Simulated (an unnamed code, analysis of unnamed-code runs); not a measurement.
# KAuF4 (I4/mcm): the host for defect calculations, part 3 of 3

Aim: the runs on the perfect crystal KAuF4 (I4/mcm) that a defect calculation needs first.

unnamed code; plane-wave PAW DFT, LDA; relaxation of the host's cell and atoms (the session's first sound run).

So far: Set-up; Host cell relaxation; Primitive cell on a dense mesh; Self-consistent run; Defect free supercell relaxed from its symmetric sites.

### 6. Defect free supercell relaxed from displaced atoms

This step: plane-wave PAW DFT, LDA; relaxation of the defect-free supercell from random displacements, a test of the host's stability (unnamed code).

pristine.rattled/input.yaml reads:

```yaml
crystal:
  lattice:
    - [5.7973984573, 5.7973984573, 0.0]
    - [-5.7973984573, 5.7973984573, 0.0]
    - [0.0, 0.0, 11.1277628913]
  atoms:
    - { symbol: K, position: [0.0, 0.0, 0.75] }
    - { symbol: K, position: [0.0, 0.5, 0.25] }
    - { symbol: K, position: [0.5, 0.0, 0.25] }
    - { symbol: K, position: [0.5, 0.5, 0.75] }
    - { symbol: K, position: [0.0, 0.0, 0.25] }
    - { symbol: K, position: [0.0, 0.5, 0.75] }
    - { symbol: K, position: [0.5, 0.0, 0.75] }
    - { symbol: K, position: [0.5, 0.5, 0.25] }
    - { symbol: Au, position: [0.25, 0.25, 0.5] }
    - { symbol: Au, position: [0.25, 0.75, 0.0] }
    - { symbol: Au, position: [0.75, 0.25, 0.0] }
    - { symbol: Au, position: [0.75, 0.75, 0.5] }
    - { symbol: Au, position: [0.25, 0.25, 0.0] }
    - { symbol: Au, position: [0.25, 0.75, 0.5] }
    - { symbol: Au, position: [0.75, 0.25, 0.5] }
    - { symbol: Au, position: [0.75, 0.75, 0.0] }
    - { symbol: F, position: [0.0829022875, 0.25, 0.6200998691] }
    - { symbol: F, position: [0.0829022875, 0.75, 0.1200998691] }
    - { symbol: F, position: [0.5829022875, 0.25, 0.1200998691] }
    - { symbol: F, position: [0.5829022875, 0.75, 0.6200998691] }
    - { symbol: F, position: [0.0829022875, 0.25, 0.3799001309] }
    - { symbol: F, position: [0.0829022875, 0.75, 0.8799001309] }
    - { symbol: F, position: [0.5829022875, 0.25, 0.8799001309] }
    - { symbol: F, position: [0.5829022875, 0.75, 0.3799001309] }
    - { symbol: F, position: [0.4170977125, 0.25, 0.3799001309] }
    - { symbol: F, position: [0.4170977125, 0.75, 0.8799001309] }
    - { symbol: F, position: [0.9170977125, 0.25, 0.8799001309] }
    - { symbol: F, position: [0.9170977125, 0.75, 0.3799001309] }
    - { symbol: F, position: [0.25, 0.4170977125, 0.8799001309] }
    - { symbol: F, position: [0.25, 0.9170977125, 0.3799001309] }
    - { symbol: F, position: [0.75, 0.4170977125, 0.3799001309] }
    - { symbol: F, position: [0.75, 0.9170977125, 0.8799001309] }
    - { symbol: F, position: [0.4170977125, 0.25, 0.6200998691] }
    - { symbol: F, position: [0.4170977125, 0.75, 0.1200998691] }
    - { symbol: F, position: [0.9170977125, 0.25, 0.1200998691] }
    - { symbol: F, position: [0.9170977125, 0.75, 0.6200998691] }
    - { symbol: F, position: [0.25, 0.4170977125, 0.1200998691] }
    - { symbol: F, position: [0.25, 0.9170977125, 0.6200998691] }
    - { symbol: F, position: [0.75, 0.4170977125, 0.6200998691] }
    - { symbol: F, position: [0.75, 0.9170977125, 0.1200998691] }
    - { symbol: F, position: [0.25, 0.0829022875, 0.1200998691] }
    - { symbol: F, position: [0.25, 0.5829022875, 0.6200998691] }
    - { symbol: F, position: [0.75, 0.0829022875, 0.6200998691] }
    - { symbol: F, position: [0.75, 0.5829022875, 0.1200998691] }
    - { symbol: F, position: [0.25, 0.0829022875, 0.8799001309] }
    - { symbol: F, position: [0.25, 0.5829022875, 0.3799001309] }
    - { symbol: F, position: [0.75, 0.0829022875, 0.3799001309] }
    - { symbol: F, position: [0.75, 0.5829022875, 0.8799001309] }
basis:
  ecutwfc: 420
  xc_grid: 2
hamiltonian:
  xc: lda
kpoints:
  mp_grid: { grid: [1, 1, 1] }
scf:
  occupations: { method: fermi_dirac, width: 0.01 }
  max_iter: 80
output:
  forces: true
relax:
  f_tol: 0.01
  max_steps: 120
  random_displacement: { amplitude: 0.08, seed: 57 }
checkpoint:
  write: "../pristine.rattled.run"
  compress: false
  write_wavefunctions: false
  write_every: 100000
```

The run is started by

```
> dft run input.yaml --threads 4 --pin off --max-ram 7536MiB --backend cpu --events-out ev --progress --plain --runs-dir out
```

Numbers of over 12 decimals in the logs are rounded to 6 here.

Output:

```text
[...]
Crystal: 48 atoms, lattice volume = 748.004 Å³
Basis set: ecut = 420 eV, 14613 PW (Γ), exchange–correlation on 120×120×150 points (8 copies of the dense FFT grid, shifted against one another)
Bands: 272, of which v1, the nominal top of the filled ones, is band 224 counted from 1 (223 counted from 0)
Symmetry: 1 space group operations
k-points: 1
[...]
SCF iter   1: F=—  HF=-140284.044904 eV  |F-HF|=—  |Δ(HF+E_count)|=         —  Δρ=1.69e-2  dr2=1.44e0  ethr=1.77e-3  ⟨swp⟩=6.0  Hψ=1052  notcnv=0  defer=12
[...]
SCF iter   8: F=-140283.611877 eV  HF=-140283.611877 eV  |F-HF|=8.90e-7  |Δ(HF+E_count)|=   5.90e-7  Δρ=1.71e-5  dr2=1.92e-6  ethr=5.58e-10  ⟨swp⟩=3.0  Hψ=960  notcnv=0
SCF 1 converged in 8 iterations: F = -140283.611877 eV  dr2 = 1.92e-6
[...]
relax step   1: F+E_penalty+E_count = -140283.61187747 eV  Δ(F+E_penalty+E_count) = +0.000e0 eV  max|allowed force component| = 3.947e0 eV/Å  Δτ_max = 0.0000 Å  (8 SCF iters, dr2 threshold 2.50e-6 eV, accepted)
[...]
relax step   2: F+E_penalty+E_count = -140285.16820186 eV  Δ(F+E_penalty+E_count) = -1.556e0 eV  max|allowed force component| = 7.217e-1 eV/Å  Δτ_max = 0.1295 Å  (7 SCF iters, dr2 threshold 1.00e-4 eV, accepted)
relax step   3: F+E_penalty+E_count = -140285.27051810 eV  Δ(F+E_penalty+E_count) = -1.023e-1 eV  max|allowed force component| = 8.694e-3 eV/Å  Δτ_max = 0.0690 Å  (6 SCF iters, dr2 threshold 3.26e-5 eV, accepted)
relax step   4: F+E_penalty+E_count = -140285.27052423 eV  Δ(F+E_penalty+E_count) = -6.123e-6 eV  max|allowed force component| = 8.528e-3 eV/Å  Δτ_max = 0.0000 Å  (5 SCF iters, accepted)
relax step   5: F+E_penalty+E_count = -140285.27109888 eV  Δ(F+E_penalty+E_count) = -5.747e-4 eV  max|allowed force component| = 8.362e-3 eV/Å  Δτ_max = 0.0100 Å  (7 SCF iters, accepted)
relax step   6: F+E_penalty+E_count = -140285.27135505 eV  Δ(F+E_penalty+E_count) = -2.562e-4 eV  max|allowed force component| = 4.517e-3 eV/Å  Δτ_max = 0.0077 Å  (7 SCF iters, accepted)
SCF iter   1: F=—  HF=-140285.271603 eV  |F-HF|=—  |Δ(HF+E_count)|=         —  Δρ=1.38e-3  dr2=2.95e-3  ethr=8.06e-6  ⟨swp⟩=2.0  Hψ=496  notcnv=0  defer=40
[...]
SCF iter   6: F=-140285.271554 eV  HF=-140285.271554 eV  |F-HF|=4.49e-8  |Δ(HF+E_count)|=   2.46e-8  Δρ=4.09e-6  dr2=9.17e-8  ethr=2.23e-11  ⟨swp⟩=4.0  Hψ=814  notcnv=0
SCF 7 converged in 6 iterations: F = -140285.271554 eV  dr2 = 9.17e-8
relax step   7: F+E_penalty+E_count = -140285.27155350 eV  Δ(F+E_penalty+E_count) = -1.985e-4 eV  max|allowed force component| = 2.777e-3 eV/Å  Δτ_max = 0.0118 Å  (6 SCF iters, accepted)
SCF converged after 6 iterations
Free energy (F): -140285.271554 eV
[...]
Internal energy: -140285.271554 eV  (E = F + TS)
E sigma→0 (E₀):  -140285.271554 eV
Fermi energy:    4.668431 eV
[...]
--- Forces (eV/Å), atoms counted from 1 ---
  atom   1  K      0.00040235     0.00058097     0.00055244
  atom   2  K     -0.00051626    -0.00061457    -0.00070239
  atom   3  K      0.00028451    -0.00037029     0.00038625
  atom   4  K      0.00023542     0.00037436    -0.00247172
  atom   5  K     -0.00159209    -0.00010020    -0.00092693
  atom   6  K     -0.00034401     0.00062690     0.00154878
  atom   7  K     -0.00048127     0.00001487    -0.00088036
  atom   8  K     -0.00084482    -0.00046445     0.00031257
  atom   9  Au     0.00117450     0.00229318    -0.00193083
  atom  10  Au    -0.00182908     0.00004178     0.00085501
  atom  11  Au     0.00277708    -0.00047684    -0.00038209
  atom  12  Au    -0.00008666    -0.00191619     0.00082087
  atom  13  Au     0.00267995    -0.00079807    -0.00115563
  atom  14  Au    -0.00060457    -0.00130462    -0.00121068
  atom  15  Au    -0.00094607    -0.00080092     0.00139517
  atom  16  Au     0.00000194    -0.00033527     0.00037156
  atom  17  F     -0.00112727    -0.00228052     0.00008332
  atom  18  F      0.00137618     0.00089396    -0.00007519
  atom  19  F     -0.00231161     0.00057409     0.00033985
  atom  20  F      0.00165596     0.00066721    -0.00019189
  atom  21  F      0.00184157     0.00190121    -0.00060624
  atom  22  F      0.00016443     0.00080658    -0.00039408
  atom  23  F     -0.00040347     0.00053923    -0.00013921
  atom  24  F      0.00029034     0.00120364    -0.00000007
  atom  25  F     -0.00042057    -0.00002241     0.00137112
  atom  26  F      0.00078925     0.00098609    -0.00021123
  atom  27  F     -0.00039208    -0.00121009     0.00035197
  atom  28  F     -0.00055033    -0.00010640    -0.00051352
  atom  29  F     -0.00193179     0.00024978     0.00022296
  atom  30  F      0.00015456     0.00068568     0.00033577
  atom  31  F     -0.00032054     0.00053303     0.00024428
  atom  32  F      0.00055804    -0.00026559     0.00039601
  atom  33  F     -0.00162774    -0.00220252     0.00044952
  atom  34  F      0.00022498    -0.00106345     0.00107455
  atom  35  F     -0.00109751    -0.00039946     0.00005252
  atom  36  F      0.00095557     0.00001962    -0.00008867
  atom  37  F      0.00007023    -0.00047654     0.00045633
  atom  38  F      0.00074785     0.00102235     0.00070637
  atom  39  F      0.00137103    -0.00077017    -0.00064290
  atom  40  F     -0.00101734    -0.00116799    -0.00033128
  atom  41  F     -0.00070244    -0.00091931    -0.00048449
  atom  42  F      0.00159809     0.00012163    -0.00000182
  atom  43  F      0.00054342     0.00009308    -0.00015766
  atom  44  F      0.00034936     0.00046041    -0.00063079
  atom  45  F     -0.00150998     0.00019906     0.00134130
  atom  46  F     -0.00093711     0.00123180     0.00141614
  atom  47  F     -0.00007032    -0.00017729    -0.00028179
  atom  48  F      0.00143277     0.00211943    -0.00066779
  max |Σ_I F_I| component: 1.45e-5 eV/Å
--- Relaxed structure (7 steps of the walk, 7 accepted, 0 SCFs on fresh bases) ---
  F+E_penalty+E_count = -140285.27155350 eV   max|allowed force component| = 2.777e-3 eV/Å
  atoms:
    - { symbol: K, position: [0.000639, -0.000272, 0.751070] }
    - { symbol: K, position: [0.000795, 0.499640, 0.251053] }
    - { symbol: K, position: [0.500846, -0.000418, 0.250812] }
    - { symbol: K, position: [0.500575, 0.499653, 0.750841] }
    - { symbol: K, position: [0.000816, -0.000291, 0.251137] }
    - { symbol: K, position: [0.000441, 0.499831, 0.750945] }
    - { symbol: K, position: [0.500600, -0.000229, 0.750868] }
    - { symbol: K, position: [0.500671, 0.499668, 0.250717] }
    - { symbol: Au, position: [0.250709, 0.249694, 0.500952] }
    - { symbol: Au, position: [0.250563, 0.749676, 0.000886] }
    - { symbol: Au, position: [0.750800, 0.249720, 0.000938] }
    - { symbol: Au, position: [0.750549, 0.749753, 0.500922] }
    - { symbol: Au, position: [0.250678, 0.249703, 0.000907] }
    - { symbol: Au, position: [0.250668, 0.749676, 0.500918] }
    - { symbol: Au, position: [0.750662, 0.249772, 0.500899] }
    - { symbol: Au, position: [0.750666, 0.749719, 0.000964] }
    - { symbol: F, position: [0.084289, 0.249810, 0.621532] }
    - { symbol: F, position: [0.083706, 0.749744, 0.121162] }
    - { symbol: F, position: [0.583431, 0.249521, 0.120811] }
    - { symbol: F, position: [0.582874, 0.749868, 0.620590] }
    - { symbol: F, position: [0.082460, 0.249681, 0.381717] }
    - { symbol: F, position: [0.082724, 0.749594, 0.881351] }
    - { symbol: F, position: [0.583523, 0.249716, 0.880976] }
    - { symbol: F, position: [0.583530, 0.749520, 0.380772] }
    - { symbol: F, position: [0.417153, 0.249598, 0.380368] }
    - { symbol: F, position: [0.417379, 0.749637, 0.880597] }
    - { symbol: F, position: [0.918193, 0.249869, 0.881068] }
    - { symbol: F, position: [0.918226, 0.749605, 0.381263] }
    - { symbol: F, position: [0.250686, 0.416678, 0.880733] }
    - { symbol: F, position: [0.250897, 0.916829, 0.380874] }
    - { symbol: F, position: [0.750491, 0.416750, 0.380725] }
    - { symbol: F, position: [0.750442, 0.917020, 0.881020] }
    - { symbol: F, position: [0.418952, 0.249726, 0.620190] }
    - { symbol: F, position: [0.418415, 0.749787, 0.120413] }
    - { symbol: F, position: [0.918089, 0.249665, 0.120895] }
    - { symbol: F, position: [0.917537, 0.749960, 0.621087] }
    - { symbol: F, position: [0.250603, 0.417353, 0.120584] }
    - { symbol: F, position: [0.250427, 0.917165, 0.620716] }
    - { symbol: F, position: [0.750723, 0.417447, 0.620569] }
    - { symbol: F, position: [0.751128, 0.917068, 0.120864] }
    - { symbol: F, position: [0.250721, 0.082704, 0.121073] }
    - { symbol: F, position: [0.250394, 0.582536, 0.620968] }
    - { symbol: F, position: [0.750814, 0.082787, 0.621072] }
    - { symbol: F, position: [0.750876, 0.582428, 0.120913] }
    - { symbol: F, position: [0.250788, 0.082062, 0.881214] }
    - { symbol: F, position: [0.250865, 0.582182, 0.381108] }
    - { symbol: F, position: [0.750579, 0.082114, 0.381228] }
    - { symbol: F, position: [0.750190, 0.582345, 0.881080] }
```

Wall time 26 s (4 threads of Arm Neoverse V1, shared host); peak memory 0.86 GiB.

Step by step:

| step | energy less that of the first step (eV) | largest force component (eV/Å) |
| --- | --- | --- |
| 1 | 0.0000 | 3.9473 |
| 2 | -1.5563 | 0.7217 |
| 3 | -1.6586 | 0.0087 |
| 4 | -1.6586 | 0.0085 |
| 5 | -1.6592 | 0.0084 |
| 6 | -1.6595 | 0.0045 |
| 7 | -1.6597 | 0.0028 |

The atoms that moved most (Å, from the sites as typed, ahead of the random displacement, the mean shift of all atoms taken out):

| atom | dx | dy | dz | length |
| --- | --- | --- | --- | --- |
| F33 | 0.007 | 0.007 | -0.009 | 0.013 |
| F21 | -0.006 | -0.007 | 0.010 | 0.013 |
| F22 | -0.004 | -0.006 | 0.006 | 0.009 |
| F34 | 0.003 | 0.004 | -0.007 | 0.009 |
| F17 | 0.004 | 0.005 | 0.006 | 0.008 |
| F20 | -0.005 | -0.003 | -0.005 | 0.008 |
| F39 | -0.003 | 0.004 | -0.005 | 0.007 |
| F25 | -0.003 | -0.004 | -0.005 | 0.007 |

The relaxation ends 35 meV an atom lower than the displaced start, with a largest force component of 0.0028 eV/Å.

### 7. What came out

- primitive cell vectors, lengths: 6.911, 6.911, 6.911 Å
- supercell relaxed in its symmetry less the displaced and relaxed one: 0.000 eV
- energy an atom at the zone centre alone less that on the dense mesh: -0.002 eV

In words: Step 2: The cell shrank by 8.4 % in volume. Step 2: From the first step to the last the energy fell by 0.186 eV, across changes of basis, and the largest move was 0.033 Å (F9 and 7 other atoms alike). Step 6: The energy fell by 1.660 eV from the randomly displaced start; against the sites as typed, F33 ends farthest off, by 0.01 Å, once the mean shift is taken out. The displaced cell ends within 0.01 eV of the symmetric one relaxed in its symmetry, so no lower structure shows in this supercell. All at zero temperature.

[Logs are printed without paths, hosts, clocks, repeated set-up lines and the standing remarks that a program may print on its own settings, such as how far it seeks lower states.]

[Hosts, paths, dates, database ids (printed as entryN), source tags and the programs' standing remarks are cut or masked in the printed files.]

[Runs of the host that timed out are not shown.]

[For some hosts the program warned that the k-mesh of the response run may be too coarse for force constants and the static dielectric constant; such warnings are not always shown.]
